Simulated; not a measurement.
## The substitutional impurity Na_Zn in ZnS (F-43m) at charge 0

One charge state (0) of a substitutional impurity in ZnS (F-43m), run in a cell of 54 host atoms with 1 Zn taken out and 1 Na put in.

Program: an electronic-structure code. Level of theory: plane-wave PAW DFT, r2SCAN; relaxation and single points of a defect supercell. Results are calculated unless marked as measured.

**1. Starting point**

The cell holds 54 atoms: 26 Zn, 27 S and 1 Na. Its edges and angles: a = 11.435 Å, b = 11.435 Å, c = 11.435 Å, α = 60.0°, β = 60.0°, γ = 60.0°. It derives from ZnS (space group F-43m). Nearest the centre at fractional (0.667, 0.333, 0.667): Na47 at 0.00 Å, S22 at 2.33 Å, S40 at 2.33 Å, S24 at 2.33 Å, S28 at 2.33 Å, Zn43 at 3.81 Å, Zn35 at 3.81 Å, Zn11 at 3.81 Å.

As a file:

```xyz
54
Lattice="0.0000 8.0855 8.0855 8.0855 0.0000 8.0855 8.0855 8.0855 0.0000" Properties=species:S:1:pos:R:3 pbc="T T T"
Zn    0.0000    0.0000    0.0000
S     4.0427    4.0427    4.0427
Zn    2.6952    2.6952    0.0000
S     6.7379    6.7379    4.0427
Zn    5.3903    5.3903    0.0000
S     9.4331    9.4331    4.0427
Zn    2.6952    0.0000    2.6952
S     6.7379    4.0427    6.7379
Zn    5.3903    2.6952    2.6952
S     9.4331    6.7379    6.7379
Zn    8.0855    5.3903    2.6952
S    12.1282    9.4331    6.7379
Zn    5.3903    0.0000    5.3903
S     9.4331    4.0427    9.4331
Zn    8.0855    2.6952    5.3903
S    12.1282    6.7379    9.4331
Zn   10.7806    5.3903    5.3903
S    14.8234    9.4331    9.4331
Zn    0.0000    2.6952    2.6952
S     4.0427    6.7379    6.7379
Zn    2.6952    5.3903    2.6952
S     6.7379    9.4331    6.7379
Zn    5.3903    8.0855    2.6952
S     9.4331   12.1282    6.7379
Zn    2.6952    2.6952    5.3903
S     6.7379    6.7379    9.4331
Zn    5.3903    5.3903    5.3903
S     9.4331    9.4331    9.4331
Zn    8.0855    8.0855    5.3903
S    12.1282   12.1282    9.4331
Zn    5.3903    2.6952    8.0855
S     9.4331    6.7379   12.1282
Zn    8.0855    5.3903    8.0855
S    12.1282    9.4331   12.1282
Zn   10.7806    8.0855    8.0855
S    14.8234   12.1282   12.1282
Zn    0.0000    5.3903    5.3903
S     4.0427    9.4331    9.4331
Zn    2.6952    8.0855    5.3903
S     6.7379   12.1282    9.4331
Zn    5.3903   10.7806    5.3903
S     9.4331   14.8234    9.4331
Zn    2.6952    5.3903    8.0855
S     6.7379    9.4331   12.1282
Zn    5.3903    8.0855    8.0855
S     9.4331   12.1282   12.1282
Na    8.0855   10.7806    8.0855
S    12.1282   14.8234   12.1282
Zn    5.3903    5.3903   10.7806
S     9.4331    9.4331   14.8234
Zn    8.0855    8.0855   10.7806
S    12.1282   12.1282   14.8234
Zn   10.7806   10.7806   10.7806
S    14.8234   14.8234   14.8234
```

Screening for the image-charge correction: ε∞ = 6.09, ε0 = 9.21, computed on the host (DFPT, PBEsol, on the r2SCAN cell), and a cell off the functional's own equilibrium shifts the ionic part.

The cell's shortest repeat is 11.4 Å.

The run is spin-polarised, with the moment locked to 1 μB.

**2. Relaxing the atoms, r2SCAN**

Each atom starts 0.05 Å or so off its site in a random direction: a symmetric start keeps its symmetry, and would miss off-centre moves and Jahn–Teller distortions. Forces are taken at one point at (¼, ¼, ¼). The electron count is odd, so at least one spin is unpaired; this run locks the moment at 1 μB.

The input, q0_M1.relax/input.yaml:

```yaml
crystal:
  lattice:
    - [0.0, 2.69516123, 2.69516123]
    - [2.69516123, 0.0, 2.69516123]
    - [2.69516123, 2.69516123, 0.0]
  atoms:
    - { symbol: Zn, position: [0.0, 0.0, 0.0] }
    - { symbol: S, position: [0.75, 0.75, 0.75] }
  supercell: [3, 3, 3]
  defects: [{ substitution: { at: 46, symbol: Na } }]
basis:
  ecutwfc: 500
  xc_grid: 2
hamiltonian:
  xc: r2scan
  pseudopotentials: { kind: paw, paw: { folder: soft_1 } }
kpoints:
  mp_grid: { grid: [1, 1, 1], shift: [0.25, 0.25, 0.25] }
magnetization:
  spin_polarized: true
  initial_magnetization: 1
  spin_locking: { lock_magnetization: hard }
scf:
  occupations: { method: fixed }
  max_iter: 60
output:
  forces: true
  charged_corrections: { epsilon: 6.09, static_epsilon: 9.21 }
relax:
  f_tol: 0.02
  max_steps: 80
  random_displacement: { amplitude: 0.05, seed: 6580 }
checkpoint:
  write: "../q0_M1.relax.run"
  compress: false
  write_wavefunctions: true
  write_every: 100000
```

Command:

```console
> dft run input.yaml --threads 4 --pin off --max-ram 15073MiB --backend cpu --events-out ev --progress --plain --runs-dir out
```

Numbers of over 12 decimals in the logs are rounded to 6 here.

The log of the run:

```text
[... repeated set-up lines and file paths are left out, and long positions are rounded to six places ...]
Warning: This run holds its total moment fixed (magnetization.spin_locking.lock_magnetization: hard) and mixes its density by anderson or broyden (scf.mixing.algorithm, typed or taken by auto). [...]
Engine: dft, aarch64-unknown-linux-gnu
Pseudopotentials: kind: paw
Pseudopotential: Zn, paw, valence charge 12, recommended cutoff 500 eV (meta_gga), soft_1/Zn.paw
Pseudopotential: S, paw, valence charge 6, recommended cutoff 500 eV (meta_gga), soft_1/S.paw
Pseudopotential: Na, paw, valence charge 9, recommended cutoff 500 eV (meta_gga), soft_1/Na.paw
Functional definition: r2SCAN
  parameter k0 = 0.174
  parameter k1 = 0.065
  parameter a1 = 4.9479
  exchange = r2scan_x(k0 = k0, k1 = k1, a1 = a1)
  correlation = r2scan_c
Crystal: 54 atoms, lattice volume = 1057.178 Å³
Basis set: ecut = 500 eV, 26813 PW (Γ), exchange–correlation on 180×180×180 points (8 copies of the dense FFT grid, shifted against one another)
Bands: 296, of which v1, the nominal top of the filled ones, is band 242 counted from 1 (241 counted from 0)
Symmetry: 1 space group operations
k-points: 1
Non-local potential: Zn, projectors of the file, l = 0: 2, l = 1: 2, l = 2: 3, l = 3: 1
Non-local potential: S, projectors of the file, l = 0: 2, l = 1: 2, l = 2: 1
Non-local potential: Na, projectors of the file, l = 0: 3, l = 1: 2, l = 2: 1
PAW form: soft (Blöchl's): semilocal exchange-correlation on the pseudo side does not see the compensation charge
PAW frozen core: Zn, regenerated for the run's functional (the file was generated under x = pbe(κ = 0.804, μ = 0.219515), c = pbe(β = 0.066725))
PAW frozen core: S, regenerated for the run's functional (the file was generated under x = pbe(κ = 0.804, μ = 0.219515), c = pbe(β = 0.066725))
PAW frozen core: Na, regenerated for the run's functional (the file was generated under x = pbe(κ = 0.804, μ = 0.219515), c = pbe(β = 0.066725))
PAW one-centre angular grid: Zn, 590 points (default); XC on 160 Gauss nodes
PAW one-centre angular grid: S, 302 points (default); XC on 160 Gauss nodes
PAW one-centre angular grid: Na, 302 points (default); XC on 317 of its mesh's 2451 points in the sphere
Initial density: superposition of atomic densities (chi_scale 0.1, normalization cell, long waves kept (reshape's long-wave potential 0.05 eV rms))
Starting moments: Σ|m| = 1 μB on 54 of 54 sites
Initial wavefunctions: pseudopotential atomic-orbital guess
Functional: x = r2scan, c = r2scan; τ floored in thin density (d = 2e-4 eV/Å³)
SCF iter   1: F=—  HF=-112463.781487 eV  |F-HF|=—  |Δ(HF+E_count)|=         —  Δρ=2.77e-2 (↑2.64e-2 ↓2.77e-2)  dr2=2.14e1  dr2_τ=1.14e-1  dr2_m=1.67e-2  M=1.000 μB ∫|m|=1.032 μB  β_m=1.20  ethr=3.10e-3  ⟨swp⟩=5.0  Hψ=2156  notcnv=0  defer=98
preconditioner: auto → Resta (q_TF=auto, 2.394 Å⁻¹)  ε∞=5.4  [insulator: Δε(μ)=0.032 eV  Ē_g=11.874 eV  n_scr=258 (ndim 8)  ℏωp=24.9 eV  f_vac=0.000  ε∞_Penn≈5.4]
spin=Collinear: Resta preconditioning applied to the charge; magnetization (m = ρ↑ − ρ↓) channel mixes plain (no charge-response kernel on spin).
SCF iter   2: F=—  HF=-112461.534840 eV  |F-HF|=—  |Δ(HF+E_count)|=    2.25e0  Δρ=1.60e-2 (↑1.60e-2 ↓1.57e-2)  dr2=9.08e0  dr2_τ=1.56e-2  dr2_m=1.03e-3  M=1.000 μB ∫|m|=1.188 μB  β_m=1.20  ethr=3.10e-3  ⟨swp⟩=3.0  Hψ=1136  notcnv=0  defer=104  κ⁻¹=1.0e0(r=1)
SCF iter   3: F=—  HF=-112460.731763 eV  |F-HF|=—  |Δ(HF+E_count)|=   8.03e-1  Δρ=5.54e-3 (↑5.43e-3 ↓5.54e-3)  dr2=1.40e0  dr2_τ=3.74e-3  dr2_m=4.12e-3  M=1.000 μB ∫|m|=1.249 μB  β_m=1.20  ethr=1.88e-3  ⟨swp⟩=2.5  Hψ=982  notcnv=0  defer=105  κ⁻¹=4.1e-2(r=2)
SCF iter   4: F=—  HF=-112460.643175 eV  |F-HF|=—  |Δ(HF+E_count)|=   8.86e-2  Δρ=2.84e-3 (↑2.57e-3 ↓2.84e-3)  dr2=3.35e-1  dr2_τ=1.11e-3  dr2_m=1.59e-3  M=1.000 μB ∫|m|=1.206 μB  β_m=1.20  ethr=2.90e-4  ⟨swp⟩=2.5  Hψ=1137  notcnv=0  defer=105  κ⁻¹=8.6e-3(r=3)
SCF iter   5: F=—  HF=-112460.659571 eV  |F-HF|=—  |Δ(HF+E_count)|=   1.64e-2  Δρ=1.65e-3 (↑1.65e-3 ↓1.37e-3)  dr2=9.25e-2  dr2_τ=4.44e-4  dr2_m=1.66e-3  M=1.000 μB ∫|m|=1.202 μB  β_m=1.20  ethr=6.93e-5  ⟨swp⟩=2.0  Hψ=952  notcnv=0  defer=105  κ⁻¹=6.9e-3(r=4)
SCF iter   6: F=—  HF=-112460.677542 eV  |F-HF|=—  |Δ(HF+E_count)|=   1.80e-2  Δρ=1.06e-3 (↑7.39e-4 ↓1.06e-3)  dr2=3.66e-2  dr2_τ=2.14e-4  dr2_m=1.05e-3  M=1.000 μB ∫|m|=1.197 μB  β_m=1.20  ethr=1.91e-5  ⟨swp⟩=2.5  Hψ=982  notcnv=0  defer=105  κ⁻¹=6.2e-4(r=5)
SCF iter   7: F=—  HF=-112460.676473 eV  |F-HF|=—  |Δ(HF+E_count)|=   1.07e-3  Δρ=7.44e-4 (↑6.82e-4 ↓7.44e-4)  dr2=1.92e-2  dr2_τ=7.50e-5  dr2_m=1.54e-4  M=1.000 μB ∫|m|=1.196 μB  β_m=1.20  ethr=7.58e-6  ⟨swp⟩=2.0  Hψ=925  notcnv=0  defer=105  κ⁻¹=2.5e-4(r=6)
SCF iter   8: F=—  HF=-112460.674913 eV  |F-HF|=—  |Δ(HF+E_count)|=   1.56e-3  Δρ=3.12e-4 (↑3.11e-4 ↓3.12e-4)  dr2=3.97e-3  dr2_τ=1.79e-5  dr2_m=4.36e-5  M=1.000 μB ∫|m|=1.201 μB  β_m=1.20  ethr=3.97e-6  ⟨swp⟩=2.0  Hψ=927  notcnv=0  defer=105  κ⁻¹=8.5e-5(r=7)
SCF iter   9: F=—  HF=-112460.675876 eV  |F-HF|=—  |Δ(HF+E_count)|=   9.64e-4  Δρ=2.71e-4 (↑1.74e-4 ↓2.71e-4)  dr2=1.29e-3  dr2_τ=1.58e-5  dr2_m=2.45e-4  M=1.000 μB ∫|m|=1.199 μB  β_m=1.20  ethr=8.21e-7  ⟨swp⟩=2.0  Hψ=1021  notcnv=0  defer=105  κ⁻¹=4.9e-5(r=8)
SCF iter  10: F=—  HF=-112460.676604 eV  |F-HF|=—  |Δ(HF+E_count)|=   7.28e-4  Δρ=3.86e-4 (↑1.21e-4 ↓3.86e-4)  dr2=2.84e-3  dr2_τ=1.71e-5  dr2_m=3.45e-4  M=1.000 μB ∫|m|=1.200 μB  β_m=1.20  ethr=2.66e-7  ⟨swp⟩=2.0  Hψ=975  notcnv=0  defer=105  κ⁻¹=1.2e-5(r=8)
SCF iter  11: F=—  HF=-112460.676671 eV  |F-HF|=—  |Δ(HF+E_count)|=   6.68e-5  Δρ=3.34e-4 (↑1.22e-4 ↓3.34e-4)  dr2=2.23e-3  dr2_τ=1.35e-5  dr2_m=2.41e-4  M=1.000 μB ∫|m|=1.200 μB  β_m=1.20  ethr=2.66e-7  ⟨swp⟩=2.0  Hψ=914  notcnv=0  defer=105  κ⁻¹=1.4e-5(r=8)
SCF iter  12: F=—  HF=-112460.676837 eV  |F-HF|=—  |Δ(HF+E_count)|=   1.66e-4  Δρ=1.26e-4 (↑1.09e-4 ↓1.26e-4)  dr2=4.91e-4  dr2_τ=3.07e-6  dr2_m=7.99e-6  M=1.000 μB ∫|m|=1.202 μB  β_m=1.20  ethr=2.66e-7  ⟨swp⟩=2.5  Hψ=1190  notcnv=0  defer=105  κ⁻¹=2.4e-5(r=8)
SCF iter  13: F=—  HF=-112460.677114 eV  |F-HF|=—  |Δ(HF+E_count)|=   2.77e-4  Δρ=7.00e-5 (↑5.54e-5 ↓7.00e-5)  dr2=1.16e-4  dr2_τ=8.06e-7  dr2_m=8.44e-6  M=1.000 μB ∫|m|=1.203 μB  β_m=1.20  ethr=1.02e-7  ⟨swp⟩=2.0  Hψ=977  notcnv=0  defer=105  κ⁻¹=2.8e-5(r=8)
SCF iter  14: F=—  HF=-112460.677178 eV  |F-HF|=—  |Δ(HF+E_count)|=   6.38e-5  Δρ=4.11e-5 (↑3.72e-5 ↓4.11e-5)  dr2=5.40e-5  dr2_τ=1.29e-7  dr2_m=5.76e-7  M=1.000 μB ∫|m|=1.202 μB  β_m=1.20  ethr=2.39e-8  ⟨swp⟩=2.0  Hψ=946  notcnv=0  defer=105  κ⁻¹=1.4e-4(r=8)
[...]
SCF iter   3: F=—  HF=-112462.130851 eV  |F-HF|=—  |Δ(HF+E_count)|=  7.86e-10  Δρ=8.92e-7 (↑4.76e-7 ↓8.92e-7)  dr2=2.53e-8  dr2_τ=8.46e-11  dr2_m=8.96e-10  M=1.000 μB ∫|m|=1.200 μB  β_m=1.20  ethr=4.13e-12  ⟨swp⟩=2.0  Hψ=1077  notcnv=0  κ⁻¹=1.0e0(r=1)
SCF iter   4: F=—  HF=-112462.130851 eV  |F-HF|=—  |Δ(HF+E_count)|=   1.06e-7  Δρ=1.84e-6 (↑7.26e-7 ↓1.84e-6)  dr2=9.61e-8  dr2_τ=1.83e-10  dr2_m=6.95e-9  M=1.000 μB ∫|m|=1.200 μB  β_m=1.20  ethr=4.13e-12  ⟨swp⟩=3.0  Hψ=1558  notcnv=0  κ⁻¹=5.2e-1(r=2)
SCF iter   5: F=—  HF=-112462.130851 eV  |F-HF|=—  |Δ(HF+E_count)|=   9.99e-8  Δρ=1.29e-6 (↑8.02e-7 ↓1.29e-6)  dr2=7.17e-8  dr2_τ=1.03e-10  dr2_m=1.08e-9  M=1.000 μB ∫|m|=1.200 μB  β_m=1.20  ethr=4.13e-12  ⟨swp⟩=3.5  Hψ=1562  notcnv=0
Mixer restart at iter 5: flushing history
SCF iter   6: F=-112462.130851 eV  HF=-112462.130851 eV  |F-HF|=2.30e-8  |Δ(HF+E_count)|=   1.51e-8  Δρ=7.39e-7 (↑7.39e-7 ↓7.18e-7)  dr2=3.46e-8  dr2_τ=6.16e-11  dr2_m=5.70e-11  M=1.000 μB ∫|m|=1.200 μB  ethr=4.13e-12  ⟨swp⟩=3.0  Hψ=1535  notcnv=0
at 2 of the mixer's solves, the last at iteration 4, it left a direction of its history that read negative out of its fit and stepped the other way along it
SCF 11 converged in 6 iterations: F = -112462.130851 eV  dr2 = 3.46e-8
relax step  11: F+E_penalty+E_count = -112462.13085057 eV  Δ(F+E_penalty+E_count) = +2.765e-8 eV  max|allowed force component| = 1.563e-2 eV/Å  Δτ_max = 0.0000 Å  (6 SCF iters, accepted)
NSCF: frozen V_eff on 1 k-points
the band table was solved once a step of the walk had ended and its energy, with any forces and stress, was formed, with the checks that follow a solve (2638 applications of the Hamiltonian). They found nothing against the state; [...]
iter 1 solved again at ethr=7.28e-12 eV; its pass at ethr=3.10e-3 eV (dr2=3.52e-8 eV) is discarded
SCF iter   1: F=—  HF=-112462.130851 eV  |F-HF|=—  |Δ(HF+E_count)|=         —  Δρ=7.37e-7 (↑7.37e-7 ↓7.21e-7)  dr2=3.45e-8  dr2_τ=6.19e-11  dr2_m=5.81e-11  M=1.000 μB ∫|m|=1.200 μB  β_m=1.20  ethr=7.28e-12  ⟨swp⟩=1.0  Hψ=1648  notcnv=0
SCF iter   2: F=—  HF=-112462.130851 eV  |F-HF|=—  |Δ(HF+E_count)|=   2.62e-9  Δρ=7.06e-7 (↑5.48e-7 ↓7.06e-7)  dr2=7.08e-9  dr2_τ=2.02e-10  dr2_m=2.72e-9  M=1.000 μB ∫|m|=1.200 μB  β_m=1.20  ethr=7.14e-12  ⟨swp⟩=2.0  Hψ=1083  notcnv=0  κ⁻¹=1.0e0(r=1)
SCF iter   3: F=—  HF=-112462.130851 eV  |F-HF|=—  |Δ(HF+E_count)|=   1.20e-8  Δρ=2.06e-6 (↑2.74e-7 ↓2.06e-6)  dr2=8.97e-8  dr2_τ=5.52e-10  dr2_m=1.08e-8  M=1.000 μB ∫|m|=1.200 μB  β_m=1.20  ethr=1.47e-12  ⟨swp⟩=3.0  Hψ=1556  notcnv=0  κ⁻¹=1.9e-3(r=2)
SCF iter   4: F=—  HF=-112462.130851 eV  |F-HF|=—  |Δ(HF+E_count)|=  4.37e-10  Δρ=1.41e-6 (↑2.86e-7 ↓1.41e-6)  dr2=4.42e-8  dr2_τ=2.67e-10  dr2_m=5.04e-9  M=1.000 μB ∫|m|=1.200 μB  β_m=1.20  ethr=1.47e-12  ⟨swp⟩=3.0  Hψ=1535  notcnv=0  κ⁻¹=4.2e-4(r=3)
SCF iter   5: F=—  HF=-112462.130851 eV  |F-HF|=—  |Δ(HF+E_count)|=   5.06e-9  Δρ=6.49e-7 (↑2.33e-7 ↓6.49e-7)  dr2=1.10e-8  dr2_τ=6.19e-11  dr2_m=1.04e-9  M=1.000 μB ∫|m|=1.200 μB  β_m=1.20  ethr=1.47e-12  ⟨swp⟩=3.0  Hψ=1550  notcnv=0  κ⁻¹=3.8e-4(r=4)
SCF iter   6: F=-112462.130851 eV  HF=-112462.130851 eV  |F-HF|=4.95e-10  |Δ(HF+E_count)|=   5.06e-9  Δρ=1.27e-7 (↑7.94e-8 ↓1.27e-7)  dr2=7.47e-10  dr2_τ=3.73e-12  dr2_m=2.44e-11  M=1.000 μB ∫|m|=1.200 μB  ethr=1.47e-12  ⟨swp⟩=3.0  Hψ=1535  notcnv=0
SCF 12 converged in 6 iterations: F = -112462.130851 eV  dr2 = 7.47e-10
NSCF: frozen V_eff on 1 k-points
the band table was solved once a step of the walk had ended and its energy, with any forces and stress, was formed, with the checks that follow a solve (1799 applications of the Hamiltonian). They found nothing against the state; [...]
SCF converged after 6 iterations
Stability not checked: this state was not tested for a lower state beside it, because the mixer in use, unlike msr1, does not test its closes by its own steps (another_mixer; see scf.mixing.algorithm and scf.lower_state_search)
Magnetization: 1.0000 μB (242.0000 up, 241.0000 down)
Absolute magnetization: 1.2050 μB (∫|ρ↑−ρ↓|, with the PAW one-centre terms)
Spin contamination: 0.0012 ħ² per cell (⟨S²⟩ above its minimum at these occupations)
Per-site moments (μB) at R_I (Å): [(0.00190543, 0.959954), (0.036885, 0.957145), (0.00172907, 0.961771), [... 51 left out ...]
Free energy (F): -112462.130851 eV
Harris-Foulkes:  -112462.130851 eV  (|F-HF|=4.95e-10)
Internal energy: -112462.130851 eV  (E = F + TS)
E sigma→0 (E₀):  -112462.130851 eV
Fermi energy:    5.567145 (↑ 5.532969, ↓ 5.567145) eV
--- Per-component energies (eV) ---
  E_band       = -270.418427
  E_kinetic    = 6782.942904
  E_local      = -60827.397732  (includes V_loc(G=0)·N_el)
  E_nonlocal   = 22692.138227
  E_hartree    = 23211.465184
  E_xc         = -4126.136591
  E_vxc        = -3800.092363  (∫ρ·V_xc dr)
  E_paw        = -66781.342577  (= ΣΔE_a)
  E_vpaw       = -11727.262099  (= ΣTr[D̂ρ^β])
  E_aug_tail   = 0.001749  (compensation charges beyond the density's cutoff)
  E_vtau       = 186.320032  (kinetic-family band-sum trace: ∫τ·v_τ [+ j·A + Jᵃ·Aᵃ] dr)
  E_ewald      = -33406.064006
  E_core_change = -7.738007  (= ΣΔE_core)
  E_smearing   = -0.000000  (= −TS)
  E_closure    = 0.000000  (closes the sum)
  Σ components = -112462.130851   (vs F -112462.130851, Δ=0.00e0)
--- Forces (eV/Å), atoms counted from 1 ---
  atom   1  Zn     0.00320093     0.00149086     0.00032652
  atom   2  S      0.00267810    -0.01065177    -0.00328815
  [... 8 atoms left out ...]
  atom  11  Zn    -0.00968542     0.00283397    -0.00254218
  [... 10 atoms left out ...]
  atom  22  S     -0.00098325    -0.00266759     0.00268007
  [... 1 atom left out ...]
  atom  24  S      0.00192041    -0.00304042     0.00394567
  atom  25  Zn    -0.00222054     0.00886318    -0.00320007
  [... 2 atoms left out ...]
  atom  28  S      0.00408744    -0.00336121     0.00187474
  [... 6 atoms left out ...]
  atom  35  Zn     0.00140803    -0.00001471    -0.00398794
  [... 4 atoms left out ...]
  atom  40  S     -0.00053924    -0.00167197     0.00156687
  [... 2 atoms left out ...]
  atom  43  Zn    -0.00357944     0.00281949    -0.00315150
  [... 3 atoms left out ...]
  atom  47  Na     0.00478552    -0.00224718    -0.01265010
  [... 5 atoms left out ...]
  atom  53  Zn     0.00034150     0.00576319     0.00362684
  [... 1 atom left out ...]
  max |Σ_I F_I| component: 3.06e-3 eV/Å
--- Band table (eV) ---
  k-point 0 ↑: bands = ["-46.5353", "-16.9938", "-16.9883", "-16.9840", [... 288 left out ...] "12.8233", "12.8288", "12.9291", "12.9393"]
  k-point 0 ↓: bands = ["-46.5328", "-16.9872", "-16.9863", "-16.9824", [... 288 left out ...] "12.8335", "12.8392", "12.9441", "12.9529"]
--- Relaxed structure (11 steps of the walk, 11 accepted, 0 SCFs on fresh bases) ---
  F+E_penalty+E_count = -112462.13085057 eV   max|allowed force component| = 1.563e-2 eV/Å
  atoms:
    - { symbol: Zn, position: [-0.001106, 0.000127, -0.000720] }
    - { symbol: S, position: [0.251629, 0.249962, 0.248696] }
    [... 8 atoms left out ...]
    - { symbol: Zn, position: [0.003435, 0.332188, 0.666434] }
    [... 10 atoms left out ...]
    - { symbol: S, position: [0.578360, 0.245032, 0.577219] }
    [... 1 atom left out ...]
    - { symbol: S, position: [0.577307, 0.244606, 0.933998] }
    - { symbol: Zn, position: [0.333786, 0.331761, 0.000174] }
    [... 2 atoms left out ...]
    - { symbol: S, position: [0.573311, 0.610375, 0.574571] }
    [... 6 atoms left out ...]
    - { symbol: Zn, position: [0.330286, 0.667060, 0.667203] }
    [... 4 atoms left out ...]
    - { symbol: S, position: [0.947294, 0.239114, 0.573096] }
    [... 2 atoms left out ...]
    - { symbol: Zn, position: [0.664562, 0.332101, 0.001761] }
    [... 3 atoms left out ...]
    - { symbol: Na, position: [0.673815, 0.337448, 0.661859] }
    [... 5 atoms left out ...]
    - { symbol: Zn, position: [0.664446, 0.669982, 0.666309] }
    [... 1 atom left out ...]
```

Wall time 18 min (4 threads of Arm Neoverse V1, shared host); peak memory 4.9 GiB.

Step by step:

```csv
step,energy less that of the first step (eV),largest force component (eV/Å)
1,0.0000,1.7323
2,-1.1158,0.7761
3,-1.4495,0.0527
4,-1.4528,0.0206
5,-1.4531,0.0095
6,-1.4532,0.0060
7,-1.4533,0.0077
8,-1.4534,0.0159
9,-1.4534,0.0219
10,-1.4537,0.0158
11,-1.4537,0.0156
```

The atoms that moved most (Å, from the sites as typed, ahead of the random displacement, the mean shift of all atoms taken out):

```csv
atom,dx,dy,dz,length
S40,-0.169,0.169,0.159,0.287
S28,0.150,-0.148,0.137,0.251
S24,0.098,0.095,-0.093,0.165
S22,-0.088,-0.086,-0.081,0.147
Na47,-0.004,0.023,0.091,0.094
Zn51,0.017,-0.032,0.004,0.037
Zn5,-0.022,0.016,-0.025,0.037
Zn11,-0.009,0.030,0.018,0.036
```

The largest force component ends at 0.0156 eV/Å, within the tolerance of 0.02 eV/Å. The energy fell by 1.45 eV, counted from the randomly displaced start.

Neighbours of Na47 at the end:

```csv
atom,distance (Å)
S24,2.542
S22,2.545
S28,2.550
S40,2.554
Zn11,3.766
Zn53,3.775
Zn9,3.778
Zn51,3.791
Zn43,3.805
Zn5,3.821
Zn45,3.830
Zn35,3.850
```

[end of part 1 of 2]

[Logs are printed without paths, hosts, clocks, repeated set-up lines and the standing remarks that a program may print on its own settings, such as how far it seeks lower states.]

[Hosts, paths, dates, database ids (printed as entryN), source tags and the programs' standing remarks are cut or masked in the printed files.]

[A defect's name tells the site on which it was built; relaxed atoms can leave that site.]

[For some hosts the program warned that the k-mesh of the response run may be too coarse for force constants and the static dielectric constant; such warnings are not shown here.]
